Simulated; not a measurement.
**What do other settings change for generalised stacking fault on (110) of BePd (80 atoms)?**

The cell holds 80 atoms: 40 Be and 40 Pd. Its edges and angles: a = 5.626 Å, b = 7.956 Å, c = 20.057 Å, α = 90.0°, β = 82.6°, γ = 90.0°. It derives from BePd (CsCl-type). CsCl-type BePd (a = 2.813 Å), cell with z along [110], 2 x 2 x 5 periods; the third cell vector is tilted by 0.917 of [001] and lengthened by 0 Å, so the cell holds one fault; displaced by a Gaussian of 0.01 Å.

Geometry: as built.

Reference run: Kohn-Sham DFT, PBE, PAW (set soft_2), plane waves, cutoff 420 eV, k-mesh 4×3×1, methfessel-paxton smearing of 0.15 eV.

```
r.m.s. force component                           : 0.1094 eV/Å
pressure                                         : 3.335 GPa
spacing of highest filled and lowest empty level : 0.0074 eV
SCF cycles                                       : 7
time                                             : 3.9 min on 4 threads of Arm Neoverse V2, shared host
```

Variants, in no order:
A. cutoff 300 eV
B. support functions low
C. Γ point alone
D. functional r2SCAN (500 eV)

**Question.** Rank the variants by how far their forces lie from the reference's, least first.

B, D, A, C.

| variant | Δ force, r.m.s. (meV/Å) | share of r.m.s. force (%) |
| --- | --- | --- |
| B. support functions low | 0.557 | 0.509 |
| D. functional r2SCAN (500 eV) | 1.54 | 1.41 |
| A. cutoff 300 eV | 2.67 | 2.45 |
| C. Γ point alone | 76.6 | 70.0 |

The cell is under 6 Å thick along one periodic direction, so every atom has periodic images of itself close by, which move with it and show among its neighbours and in g(r).

[Logs are printed without paths, hosts, clocks, repeated set-up lines and the standing remarks that a program may print on its own settings, such as how far it seeks lower states.]

[Hosts, paths, dates, database ids (printed as entryN), source tags and the programs' standing remarks are cut or masked in the printed files.]
